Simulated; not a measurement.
## SiO2 (P3_121): V_Si-H, q = −1

One charge state (−1) of a complex in SiO2 (P3_121), run in a cell of 72 host atoms with 1 Si taken out and 1 H put in.

Main program and level: unnamed code; plane-wave PAW DFT, r2SCAN and PBEsol; relaxation and single points of a defect supercell at fixed charge in a uniform background.

### Step 1. The starting structure

The cell holds 72 atoms: 23 Si, 48 O and 1 H. Its edges and angles: a = 9.842 Å, b = 9.842 Å, c = 10.833 Å, α = 90.0°, β = 90.0°, γ = 120.0°. It derives from SiO2 (space group P3_121). Nearest the centre at fractional (0.266, 0.266, 0.500): H72 at 0.61 Å, O9 at 1.61 Å, O13 at 1.61 Å, O15 at 1.62 Å, O4 at 1.62 Å, Si29 at 3.06 Å, Si37 at 3.06 Å, Si11 at 3.06 Å. The cell carries charge −1.

As a file:

```xyz
72
Lattice="9.8422 0.0000 0.0000 -4.9211 8.5236 0.0000 0.0000 0.0000 10.8331" Properties=species:S:1:pos:R:3 pbc="T T T"
Si    1.3066    2.2631    0.0000
Si   -1.1539    1.9987    3.6110
Si    2.3079    0.0000    1.8055
O     0.3072    1.7610    4.2497
O     0.7818    3.6474    0.6387
O    -1.0891    3.1152    2.4442
O     1.3715    1.1466    1.1668
O     3.2424    0.6144    2.9723
O     2.7678    2.5008    4.7778
Si   -1.1539    1.9987    9.0276
Si    2.3079    0.0000    7.2220
O     0.3072    1.7610    9.6663
O     0.7818    3.6474    6.0552
O    -1.0891    3.1152    7.8608
O     1.3715    1.1466    6.5833
O     3.2424    0.6144    8.3889
O     2.7678    2.5008   10.1944
Si   -1.1539    6.5249    0.0000
Si   -3.6145    6.2605    3.6110
Si   -0.1527    4.2618    1.8055
O    -2.1533    6.0228    4.2497
O    -1.6787    7.9092    0.6387
O    -3.5496    7.3770    2.4442
O    -1.0891    5.4084    1.1668
O     0.7818    4.8762    2.9723
O     0.3072    6.7626    4.7778
Si   -1.1539    6.5249    5.4165
Si   -3.6145    6.2605    9.0276
Si   -0.1527    4.2618    7.2220
O    -2.1533    6.0228    9.6663
O    -1.6787    7.9092    6.0552
O    -3.5496    7.3770    7.8608
O    -1.0891    5.4084    6.5833
O     0.7818    4.8762    8.3889
O     0.3072    6.7626   10.1944
Si    6.2277    2.2631    0.0000
Si    3.7672    1.9987    3.6110
Si    7.2290    0.0000    1.8055
O     5.2283    1.7610    4.2497
O     5.7029    3.6474    0.6387
O     3.8320    3.1152    2.4442
O     6.2926    1.1466    1.1668
O     8.1635    0.6144    2.9723
O     7.6889    2.5008    4.7778
Si    6.2277    2.2631    5.4165
Si    3.7672    1.9987    9.0276
Si    7.2290    0.0000    7.2220
O     5.2283    1.7610    9.6663
O     5.7029    3.6474    6.0552
O     3.8320    3.1152    7.8608
O     6.2926    1.1466    6.5833
O     8.1635    0.6144    8.3889
O     7.6889    2.5008   10.1944
Si    3.7672    6.5249    0.0000
Si    1.3066    6.2605    3.6110
Si    4.7684    4.2618    1.8055
O     2.7678    6.0228    4.2497
O     3.2424    7.9092    0.6387
O     1.3715    7.3770    2.4442
O     3.8320    5.4084    1.1668
O     5.7029    4.8762    2.9723
O     5.2283    6.7626    4.7778
Si    3.7672    6.5249    5.4165
Si    1.3066    6.2605    9.0276
Si    4.7684    4.2618    7.2220
O     2.7678    6.0228    9.6663
O     3.2424    7.9092    6.0552
O     1.3715    7.3770    7.8608
O     3.8320    5.4084    6.5833
O     5.7029    4.8762    8.3889
O     5.2283    6.7626   10.1944
H     1.8617    2.3532    5.1734
```

Known beforehand: the electronic dielectric constant, (2.49, 2.49, 2.52), and the static one, (4.64, 4.64, 4.86), computed on the host (DFPT, PBEsol, on the r2SCAN cell), and a cell off the functional's own equilibrium shifts the ionic part.

The cell's shortest repeat is 9.8 Å.

The total moment is held at 2 μB.

### Step 2. Relaxation, r2SCAN

Each atom starts 0.05 Å or so off its site in a random direction. Forces are taken at one point at (¼, ¼, ¼). The cell holds 1 electron more than the neutral one, with a uniform background that keeps it neutral on the whole. The moment is locked at 2 μB to get this spin state; other moments, where tried, are runs of their own.

Contents of qm1_M2.relax/input.yaml:

```yaml
crystal:
  lattice:
    - [4.92110207, 0.0, 0.0]
    - [-2.46055103, 4.2617994, 0.0]
    - [0.0, 0.0, 5.41653476]
  atoms:
    - { symbol: Si, position: [0.53102872, 0.53102872, 0.0] }
    - { symbol: Si, position: [0.0, 0.46897128, 0.66666667] }
    - { symbol: Si, position: [0.46897128, 0.0, 0.33333333] }
    - { symbol: O, position: [0.26903805, 0.413213, 0.78458424] }
    - { symbol: O, position: [0.586787, 0.85582505, 0.11791757] }
    - { symbol: O, position: [0.14417495, 0.73096195, 0.4512509] }
    - { symbol: O, position: [0.413213, 0.26903805, 0.21541576] }
    - { symbol: O, position: [0.73096195, 0.14417495, 0.5487491] }
    - { symbol: O, position: [0.85582505, 0.586787, 0.88208243] }
  supercell: [2, 2, 2]
  defects:
    - { vacancy: 9 }
    - { interstitial: { symbol: H, position: [0.327192, 0.276084, 0.477557] } }
total_charge: -1
basis:
  ecutwfc: 500
  xc_grid: 2
hamiltonian:
  xc: r2scan
  pseudopotentials: { kind: paw, paw: { folder: soft_1 } }
kpoints:
  mp_grid: { grid: [1, 1, 1], shift: [0.25, 0.25, 0.25] }
magnetization:
  spin_polarized: true
  initial_magnetization: 2
  spin_locking: { lock_magnetization: hard }
scf:
  occupations: { method: fixed }
  max_iter: 100
output:
  forces: true
  charged_corrections:
    epsilon: [2.49, 2.49, 2.52]
    static_epsilon: [4.64, 4.64, 4.86]
    defect_position: [0.265514, 0.265514, 0.5]
relax:
  f_tol: 0.02
  max_steps: 80
  random_displacement: { amplitude: 0.05, seed: 6449 }
checkpoint:
  write: "../qm1_M2.relax.run"
  compress: false
  write_wavefunctions: true
  write_every: 100000
```

Launch:

```sh
$ dft run input.yaml --threads 4 --pin off --max-ram 15073MiB --backend cpu --events-out ev --progress --plain --runs-dir out
```

Numbers of over 12 decimals in the logs are rounded to 6 here.

What it wrote:

```text
[... repeated set-up lines and file paths are left out, and long positions are rounded to six places ...]
Warning: This run holds its total moment fixed (magnetization.spin_locking.lock_magnetization: hard) and mixes its density by anderson or broyden (scf.mixing.algorithm, typed or taken by auto). [...]
Engine: dft, aarch64-unknown-linux-gnu
Pseudopotentials: kind: paw
Pseudopotential: Si, paw, valence charge 4, recommended cutoff 500 eV (meta_gga), soft_1/Si.paw
Pseudopotential: O, paw, valence charge 6, recommended cutoff 500 eV (meta_gga), soft_1/O.paw
Pseudopotential: H, paw, valence charge 1, recommended cutoff 500 eV (meta_gga), soft_1/H.paw
Functional definition: r2SCAN
  parameter k0 = 0.174
  parameter k1 = 0.065
  parameter a1 = 4.9479
  exchange = r2scan_x(k0 = k0, k1 = k1, a1 = a1)
  correlation = r2scan_c
Crystal: 72 atoms, lattice volume = 908.797 Å³
Basis set: ecut = 500 eV, 23025 PW (Γ), exchange–correlation on 144×144×160 points (8 copies of the dense FFT grid, shifted against one another)
Bands: 264, of which v1, the nominal top of the filled ones, is band 191 counted from 1 (190 counted from 0)
Symmetry: 1 space group operations
k-points: 1
Non-local potential: Si, projectors of the file, l = 0: 2, l = 1: 2, l = 2: 1
Non-local potential: O, projectors of the file, l = 0: 2, l = 1: 2, l = 2: 1
Non-local potential: H, projectors of the file, l = 0: 2, l = 1: 1
PAW form: soft (Blöchl's): semilocal exchange-correlation on the pseudo side does not see the compensation charge
PAW frozen core: Si, regenerated for the run's functional (the file was generated under x = pbe(κ = 0.804, μ = 0.219515), c = pbe(β = 0.066725))
PAW frozen core: O, regenerated for the run's functional (the file was generated under x = pbe(κ = 0.804, μ = 0.219515), c = pbe(β = 0.066725))
PAW one-centre angular grid: Si, 302 points (default); XC on 160 Gauss nodes
PAW one-centre angular grid: O, 302 points (default); XC on 160 Gauss nodes
PAW one-centre angular grid: H, 302 points (default); XC on 160 Gauss nodes
Initial density: superposition of atomic densities (chi_scale 0.1, normalization cell, long waves kept (reshape's long-wave potential 0.26 eV rms))
Starting moments: Σ|m| = 2 μB on 72 of 72 sites
Initial wavefunctions: pseudopotential atomic-orbital guess
Functional: x = r2scan, c = r2scan; τ floored in thin density (d = 2e-4 eV/Å³)
SCF iter   1: F=—  HF=-42103.747223 eV  |F-HF|=—  |Δ(HF+E_count)|=         —  Δρ=6.60e-2 (↑6.31e-2 ↓6.60e-2)  dr2=1.33e2  dr2_τ=4.04e0  dr2_m=1.59e0  M=2.000 μB ∫|m|=2.101 μB  β_m=1.20  ethr=3.10e-3  ⟨swp⟩=5.0  Hψ=1720  notcnv=0  defer=140
preconditioner: auto → Resta (q_TF=auto, 2.361 Å⁻¹)  ε∞=2.6  [insulator: Δε(μ)=0.315 eV  Ē_g=18.977 eV  n_scr=212 (ndim 8)  ℏωp=24.1 eV  f_vac=0.007  ε∞_Penn≈2.6]
spin=Collinear: Resta preconditioning applied to the charge; magnetization (m = ρ↑ − ρ↓) channel mixes plain (no charge-response kernel on spin).
SCF iter   2: F=—  HF=-42079.499084 eV  |F-HF|=—  |Δ(HF+E_count)|=    2.42e1  Δρ=3.71e-2 (↑3.14e-2 ↓3.71e-2)  dr2=3.58e1  dr2_τ=5.36e-1  dr2_m=1.08e0  M=2.000 μB ∫|m|=2.210 μB  β_m=1.20  ethr=3.10e-3  ⟨swp⟩=3.0  Hψ=937  notcnv=0  defer=141  κ⁻¹=1.0e0(r=1)
SCF iter   3: F=—  HF=-42077.422019 eV  |F-HF|=—  |Δ(HF+E_count)|=    2.08e0  Δρ=1.91e-2 (↑1.91e-2 ↓1.84e-2)  dr2=7.79e0  dr2_τ=1.44e-1  dr2_m=2.48e-1  M=2.000 μB ∫|m|=2.258 μB  β_m=1.20  ethr=3.10e-3  ⟨swp⟩=3.0  Hψ=813  notcnv=0  defer=142  κ⁻¹=2.0e-1(r=2)
SCF iter   4: F=—  HF=-42079.119693 eV  |F-HF|=—  |Δ(HF+E_count)|=    1.70e0  Δρ=2.90e-2 (↑1.20e-2 ↓2.90e-2)  dr2=1.26e1  dr2_τ=2.76e-1  dr2_m=1.41e0  M=2.000 μB ∫|m|=2.361 μB  β_m=1.20  ethr=2.04e-3  ⟨swp⟩=2.5  Hψ=767  notcnv=0  defer=142  κ⁻¹=5.1e-2(r=3)
SCF iter   5: F=—  HF=-42078.725549 eV  |F-HF|=—  |Δ(HF+E_count)|=   3.94e-1  Δρ=1.23e-2 (↑1.10e-2 ↓1.23e-2)  dr2=2.55e0  dr2_τ=5.18e-2  dr2_m=5.22e-2  M=2.000 μB ∫|m|=2.198 μB  β_m=1.20  ethr=2.04e-3  ⟨swp⟩=2.0  Hψ=762  notcnv=0  defer=141  κ⁻¹=7.3e-3(r=4)
SCF iter   6: F=—  HF=-42079.098198 eV  |F-HF|=—  |Δ(HF+E_count)|=   3.73e-1  Δρ=1.04e-2 (↑5.32e-3 ↓1.04e-2)  dr2=1.45e0  dr2_τ=4.03e-2  dr2_m=1.87e-1  M=2.000 μB ∫|m|=2.214 μB  β_m=1.20  ethr=6.67e-4  ⟨swp⟩=3.0  Hψ=848  notcnv=0  defer=142  κ⁻¹=4.7e-3(r=5)
SCF iter   7: F=—  HF=-42079.157933 eV  |F-HF|=—  |Δ(HF+E_count)|=   5.97e-2  Δρ=6.33e-3 (↑2.79e-3 ↓6.33e-3)  dr2=6.44e-1  dr2_τ=1.27e-2  dr2_m=6.49e-2  M=2.000 μB ∫|m|=2.183 μB  β_m=1.20  ethr=3.79e-4  ⟨swp⟩=2.0  Hψ=688  notcnv=0  defer=142  κ⁻¹=1.4e-3(r=6)
SCF iter   8: F=—  HF=-42079.181268 eV  |F-HF|=—  |Δ(HF+E_count)|=   2.33e-2  Δρ=4.46e-3 (↑1.09e-3 ↓4.46e-3)  dr2=2.54e-1  dr2_τ=6.56e-3  dr2_m=4.17e-2  M=2.000 μB ∫|m|=2.183 μB  β_m=1.20  ethr=1.69e-4  ⟨swp⟩=2.5  Hψ=840  notcnv=0  defer=142  κ⁻¹=7.3e-4(r=7)
SCF iter   9: F=—  HF=-42079.180845 eV  |F-HF|=—  |Δ(HF+E_count)|=   4.23e-4  Δρ=1.85e-3 (↑6.76e-4 ↓1.85e-3)  dr2=5.08e-2  dr2_τ=9.07e-4  dr2_m=6.37e-3  M=2.000 μB ∫|m|=2.178 μB  β_m=1.20  ethr=6.65e-5  ⟨swp⟩=2.0  Hψ=688  notcnv=0  defer=142  κ⁻¹=6.6e-5(r=8)
SCF iter  10: F=—  HF=-42079.181768 eV  |F-HF|=—  |Δ(HF+E_count)|=   9.23e-4  Δρ=7.93e-4 (↑4.76e-4 ↓7.93e-4)  dr2=1.08e-2  dr2_τ=1.72e-4  dr2_m=8.03e-4  M=2.000 μB ∫|m|=2.177 μB  β_m=1.20  ethr=1.33e-5  ⟨swp⟩=3.0  Hψ=698  notcnv=0  defer=142  κ⁻¹=2.9e-5(r=8)
SCF iter  11: F=—  HF=-42079.185071 eV  |F-HF|=—  |Δ(HF+E_count)|=   3.30e-3  Δρ=5.96e-4 (↑2.36e-4 ↓5.96e-4)  dr2=3.97e-3  dr2_τ=6.75e-5  dr2_m=5.07e-4  M=2.000 μB ∫|m|=2.178 μB  β_m=1.20  ethr=2.83e-6  ⟨swp⟩=2.5  Hψ=768  notcnv=0  defer=142  κ⁻¹=1.6e-5(r=8)
SCF iter  12: F=—  HF=-42079.186617 eV  |F-HF|=—  |Δ(HF+E_count)|=   1.55e-3  Δρ=4.56e-4 (↑1.87e-4 ↓4.56e-4)  dr2=2.63e-3  dr2_τ=3.09e-5  dr2_m=2.70e-4  M=2.000 μB ∫|m|=2.178 μB  β_m=1.20  ethr=1.04e-6  ⟨swp⟩=2.5  Hψ=756  notcnv=0  defer=142  κ⁻¹=8.7e-6(r=8)
SCF iter  13: F=—  HF=-42079.186991 eV  |F-HF|=—  |Δ(HF+E_count)|=   3.74e-4  Δρ=3.18e-4 (↑1.52e-4 ↓3.18e-4)  dr2=1.13e-3  dr2_τ=8.85e-6  dr2_m=9.84e-5  M=2.000 μB ∫|m|=2.177 μB  β_m=1.20  ethr=6.89e-7  ⟨swp⟩=2.0  Hψ=687  notcnv=0  defer=142  κ⁻¹=6.2e-6(r=8)
SCF iter  14: F=—  HF=-42079.187329 eV  |F-HF|=—  |Δ(HF+E_count)|=   3.38e-4  Δρ=2.49e-4 (↑1.34e-4 ↓2.49e-4)  dr2=6.81e-4  dr2_τ=5.48e-6  dr2_m=4.93e-5  M=2.000 μB ∫|m|=2.178 μB  β_m=1.20  ethr=2.95e-7  ⟨swp⟩=3.0  Hψ=694  notcnv=0  defer=142  κ⁻¹=1.0e-5(r=8)
SCF iter  15: F=—  HF=-42079.187751 eV  |F-HF|=—  |Δ(HF+E_count)|=   4.22e-4  Δρ=1.47e-4 (↑9.34e-5 ↓1.47e-4)  dr2=2.08e-4  dr2_τ=1.83e-6  dr2_m=1.03e-5  M=2.000 μB ∫|m|=2.178 μB  β_m=1.20  ethr=1.78e-7  ⟨swp⟩=3.5  Hψ=761  notcnv=0  defer=142  κ⁻¹=4.8e-6(r=8)
[...]
SCF iter   4: F=—  HF=-42082.853704 eV  |F-HF|=—  |Δ(HF+E_count)|=   1.21e-5  Δρ=4.86e-5 (↑4.86e-5 ↓4.13e-5)  dr2=3.37e-5  dr2_τ=8.51e-7  dr2_m=9.36e-7  M=2.000 μB ∫|m|=2.204 μB  β_m=1.20  ethr=1.04e-7  ⟨swp⟩=2.0  Hψ=689  notcnv=0  defer=136  κ⁻¹=4.0e-3(r=3)
SCF iter   5: F=—  HF=-42082.854449 eV  |F-HF|=—  |Δ(HF+E_count)|=   7.45e-4  Δρ=2.36e-5 (↑2.05e-5 ↓2.36e-5)  dr2=9.33e-6  dr2_τ=1.93e-7  dr2_m=2.39e-7  M=2.000 μB ∫|m|=2.204 μB  β_m=1.20  ethr=8.82e-9  ⟨swp⟩=2.0  Hψ=686  notcnv=0  defer=136  κ⁻¹=1.4e-3(r=4)
SCF iter   6: F=—  HF=-42082.854450 eV  |F-HF|=—  |Δ(HF+E_count)|=   1.63e-6  Δρ=1.35e-5 (↑1.35e-5 ↓1.31e-5)  dr2=3.05e-6  dr2_τ=7.38e-8  dr2_m=8.38e-8  M=2.000 μB ∫|m|=2.204 μB  β_m=1.20  ethr=2.44e-9  ⟨swp⟩=2.0  Hψ=685  notcnv=0  defer=136  κ⁻¹=6.6e-4(r=5)
SCF iter   7: F=—  HF=-42082.854451 eV  |F-HF|=—  |Δ(HF+E_count)|=   1.00e-6  Δρ=9.67e-6 (↑6.20e-6 ↓9.67e-6)  dr2=1.53e-6  dr2_τ=3.22e-8  dr2_m=9.02e-8  M=2.000 μB ∫|m|=2.204 μB  β_m=1.20  ethr=7.98e-10  ⟨swp⟩=2.0  Hψ=686  notcnv=0  defer=136  κ⁻¹=7.9e-5(r=6)
SCF iter   8: F=—  HF=-42082.854451 eV  |F-HF|=—  |Δ(HF+E_count)|=   1.32e-7  Δρ=4.88e-6 (↑3.98e-6 ↓4.88e-6)  dr2=3.73e-7  dr2_τ=1.28e-8  dr2_m=3.58e-8  M=2.000 μB ∫|m|=2.204 μB  β_m=1.20  ethr=4.01e-10  ⟨swp⟩=3.0  Hψ=687  notcnv=0  defer=136  κ⁻¹=5.1e-5(r=7)
SCF iter   9: F=—  HF=-42082.854452 eV  |F-HF|=—  |Δ(HF+E_count)|=   1.62e-7  Δρ=3.02e-6 (↑1.89e-6 ↓3.02e-6)  dr2=1.47e-7  dr2_τ=3.32e-9  dr2_m=1.27e-8  M=2.000 μB ∫|m|=2.204 μB  β_m=1.20  ethr=9.77e-11  ⟨swp⟩=2.0  Hψ=686  notcnv=0  defer=136  κ⁻¹=8.7e-6(r=8)
SCF iter  10: F=-42082.854452 eV  HF=-42082.854452 eV  |F-HF|=2.36e-8  |Δ(HF+E_count)|=   3.74e-8  Δρ=1.32e-6 (↑1.27e-6 ↓1.32e-6)  dr2=3.53e-8  dr2_τ=6.97e-10  dr2_m=4.85e-10  M=2.000 μB ∫|m|=2.204 μB  ethr=2.62e-11  ⟨swp⟩=4.5  Hψ=1378  notcnv=0
SCF 14 converged in 10 iterations: F = -42082.854452 eV  dr2 = 3.53e-8
relax step  14: F+E_penalty+E_count = -42082.85445171 eV  Δ(F+E_penalty+E_count) = -1.113e-3 eV  max|allowed force component| = 1.188e-2 eV/Å  Δτ_max = 0.0117 Å  (10 SCF iters, accepted)
NSCF: frozen V_eff on 1 k-points
the band table was solved once a step of the walk had ended and its energy, with any forces and stress, was formed, with the checks that follow a solve (2860 applications of the Hamiltonian). They found nothing against the state; [...]
iter 1 solved again at ethr=9.23e-12 eV; its pass at ethr=3.10e-3 eV (dr2=3.53e-8 eV) is discarded
SCF iter   1: F=—  HF=-42082.854452 eV  |F-HF|=—  |Δ(HF+E_count)|=         —  Δρ=1.32e-6 (↑1.27e-6 ↓1.32e-6)  dr2=3.53e-8  dr2_τ=6.97e-10  dr2_m=4.84e-10  M=2.000 μB ∫|m|=2.204 μB  β_m=1.20  ethr=9.23e-12  ⟨swp⟩=1.0  Hψ=1468  notcnv=0
SCF iter   2: F=-42082.854452 eV  HF=-42082.854452 eV  |F-HF|=1.58e-8  |Δ(HF+E_count)|=   1.21e-8  Δρ=1.08e-6 (↑9.31e-7 ↓1.08e-6)  dr2=2.08e-8  dr2_τ=3.94e-10  dr2_m=3.06e-10  M=2.000 μB ∫|m|=2.204 μB  ethr=9.23e-12  ⟨swp⟩=3.0  Hψ=923  notcnv=0
SCF 15 converged in 2 iterations: F = -42082.854452 eV  dr2 = 2.08e-8
NSCF: frozen V_eff on 1 k-points
the band table was solved once a step of the walk had ended and its energy, with any forces and stress, was formed, with the checks that follow a solve (1839 applications of the Hamiltonian). They found nothing against the state; [...]
SCF converged after 2 iterations
Stability not checked: this state was not tested for a lower state beside it, because the mixer in use, unlike msr1, does not test its closes by its own steps (another_mixer; see scf.mixing.algorithm and scf.lower_state_search)
Magnetization: 2.0000 μB (192.0000 up, 190.0000 down)
Absolute magnetization: 2.2048 μB (∫|ρ↑−ρ↓|, with the PAW one-centre terms)
Spin contamination: 0.0129 ħ² per cell (⟨S²⟩ above its minimum at these occupations)
Per-site moments (μB) at R_I (Å): [(-6.658860745002915e-6, 0.663768), (-0.000516325, 0.665051), (-2.3147602003300416e-6, 0.664082), [... 69 left out ...]
Free energy (F): -42082.854452 eV
Harris-Foulkes:  -42082.854452 eV  (|F-HF|=1.58e-8)
Internal energy: -42082.854452 eV  (E = F + TS)
E sigma→0 (E₀):  -42082.854452 eV
Fermi energy:    2.998370 (↑ 2.661715, ↓ 2.998370) eV
--- Per-component energies (eV) ---
  E_band       = -1988.215413
  E_kinetic    = 9361.809555
  E_local      = -23417.111484  (includes V_loc(G=0)·N_el)
  E_nonlocal   = 2974.437933
  E_hartree    = 8578.237692
  E_xc         = -4679.775858
  E_vxc        = -6187.613434  (∫ρ·V_xc dr)
  E_paw        = -19883.177745  (= ΣΔE_a)
  E_vpaw       = -2264.465158  (= ΣTr[D̂ρ^β])
  E_aug_tail   = 0.013442  (compensation charges beyond the density's cutoff)
  E_vtau       = 388.238041  (kinetic-family band-sum trace: ∫τ·v_τ [+ j·A + Jᵃ·Aᵃ] dr)
  E_ewald      = -15013.996850
  E_core_change = -3.291135  (= ΣΔE_core)
  E_smearing   = -0.000000  (= −TS)
  E_closure    = -0.000000  (closes the sum)
  E_deformation_potential = -11.607853  (in the stress; not in F)
  Σ components = -42082.854452   (vs F -42082.854452, Δ=0.00e0)
--- Forces (eV/Å), atoms counted from 1 ---
  atom   1  Si    -0.00135714    -0.00495808     0.00136960
  atom   2  Si    -0.00190456     0.01009864    -0.00100139
  [... 1 atom left out ...]
  atom   4  O     -0.00066408    -0.00627087    -0.00008522
  [... 4 atoms left out ...]
  atom   9  O      0.00100413    -0.00045657    -0.00603813
  [... 1 atom left out ...]
  atom  11  Si     0.00323789    -0.01005404    -0.00102148
  [... 1 atom left out ...]
  atom  13  O     -0.00523178     0.00872654     0.00410557
  [... 1 atom left out ...]
  atom  15  O      0.00033788    -0.00220283     0.00013341
  [... 13 atoms left out ...]
  atom  29  Si     0.01089066    -0.00692113    -0.00861823
  [... 7 atoms left out ...]
  atom  37  Si    -0.00009753    -0.00308519     0.00492804
  [... 6 atoms left out ...]
  atom  44  O     -0.00680051    -0.01151971     0.00401990
  [... 27 atoms left out ...]
  atom  72  H      0.00593584    -0.00053172     0.00053553
  max |Σ_I F_I| component: 1.91e-3 eV/Å
--- Charged-cell corrections in eV (Makov–Payne, q = -1.000 e, ε = [4.640, 4.640, 4.860]) ---
  F (periodic)     = -42082.854452  (uncorrected; the corrections below are reported, never added to it)
  E_corr1          = +0.447975  (monopole, q²α_M/2ε̄L, of the cell on which ε is isotropic)
  F Makov-Payne    = -42082.406477  (F + E_corr1; no measured alignment; for a localised charge, not one spread in a band: unchecked)
  no potential alignment in this run, which stands beside a crystal: run the host's input off dft write-host-input, and read the two finished runs by dft place-levels (neither reads a slab, a wire or a sheet, whose cell leaves a vacuum)
--- Band table (eV) ---
  k-point 0 ↑: bands = ["-18.4815", "-18.3515", "-18.3146", "-18.2500", [... 256 left out ...] "14.7654", "14.7890", "14.8717", "14.9085"]
  k-point 0 ↓: bands = ["-18.4779", "-18.3390", "-18.3131", "-18.2480", [... 256 left out ...] "14.7844", "14.8311", "14.8845", "14.9260"]
--- Relaxed structure (14 steps of the walk, 13 accepted, 0 SCFs on fresh bases) ---
  F+E_penalty+E_count = -42082.85445171 eV   max|allowed force component| = 1.188e-2 eV/Å
  atoms:
    - { symbol: Si, position: [0.260384, 0.261862, -0.000835] }
    - { symbol: Si, position: [0.014846, 0.237222, 0.348406] }
    [... 1 atom left out ...]
    - { symbol: O, position: [0.142154, 0.204315, 0.414884] }
    [... 4 atoms left out ...]
    - { symbol: O, position: [0.462700, 0.312623, 0.452433] }
    [... 1 atom left out ...]
    - { symbol: Si, position: [0.227100, -0.003437, 0.668241] }
    [... 1 atom left out ...]
    - { symbol: O, position: [0.284963, 0.443120, 0.522866] }
    [... 1 atom left out ...]
    - { symbol: O, position: [0.202608, 0.145059, 0.635364] }
    [... 13 atoms left out ...]
    - { symbol: Si, position: [0.233986, 0.495364, 0.646396] }
    [... 7 atoms left out ...]
    - { symbol: Si, position: [0.501571, 0.239199, 0.336306] }
    [... 6 atoms left out ...]
    - { symbol: O, position: [0.927243, 0.292670, 0.445386] }
    [... 27 atoms left out ...]
    - { symbol: H, position: [0.376810, 0.334386, 0.465837] }
```

Run time: 8.6 min. Hardware: 4 threads of Arm Neoverse V2, shared host; peak memory 3.6 GiB; 34 min of CPU time.

The steps of the relaxation:

```csv
step,energy less that of the first step (eV),largest force component (eV/Å)
1,0.0000,4.8529
2,-2.0088,2.3059
3,-3.3386,0.8763
4,-3.5777,0.3499
5,-3.6196,0.2661
6,-3.6336,0.1102
7,-3.6415,0.0716
8,-3.6502,0.0826
9,-3.6554,0.1037
10,-3.6608,0.1279
11,-3.6638,0.0651
12,-3.6652,0.1122
13,-3.6648,0.2800
14,-3.6663,0.0119
```

Relaxation step 13 was tried and not accepted.

The atoms that moved most (Å, from the sites as typed, ahead of the random displacement, the mean shift of all atoms taken out):

```csv
atom,dx,dy,dz,length
H72,0.210,0.494,-0.126,0.551
O13,-0.149,0.126,-0.390,0.437
O9,0.256,0.160,0.124,0.327
O15,-0.083,0.086,0.300,0.323
O4,0.095,-0.023,0.245,0.264
Si29,0.026,-0.043,-0.219,0.225
Si2,0.141,0.020,0.164,0.217
O34,0.075,-0.068,-0.192,0.217
```

The largest force component ends at 0.0119 eV/Å, within the tolerance of 0.02 eV/Å. The energy fell by 3.67 eV, counted from the randomly displaced start.

The atoms nearest to the centre after the run:

```csv
atom,distance (Å)
H72,1.027
O4,1.399
O13,1.679
O15,1.790
O9,1.830
Si2,2.859
Si29,2.904
Si37,3.035
Si11,3.077
```

Neighbours of the added atoms: H72: O9 0.98, O13 1.82, O4 2.08 Å.

(Continued in part 2 of 2.)

[Logs are printed without paths, hosts, clocks, repeated set-up lines and the standing remarks that a program may print on its own settings, such as how far it seeks lower states.]

[Hosts, paths, dates, database ids (printed as entryN), source tags and the programs' standing remarks are cut or masked in the printed files.]

[A defect's name tells the site on which it was built; relaxed atoms can leave that site.]

[For some hosts the program warned that the k-mesh of the response run may be too coarse for force constants and the static dielectric constant; such warnings are not shown here.]
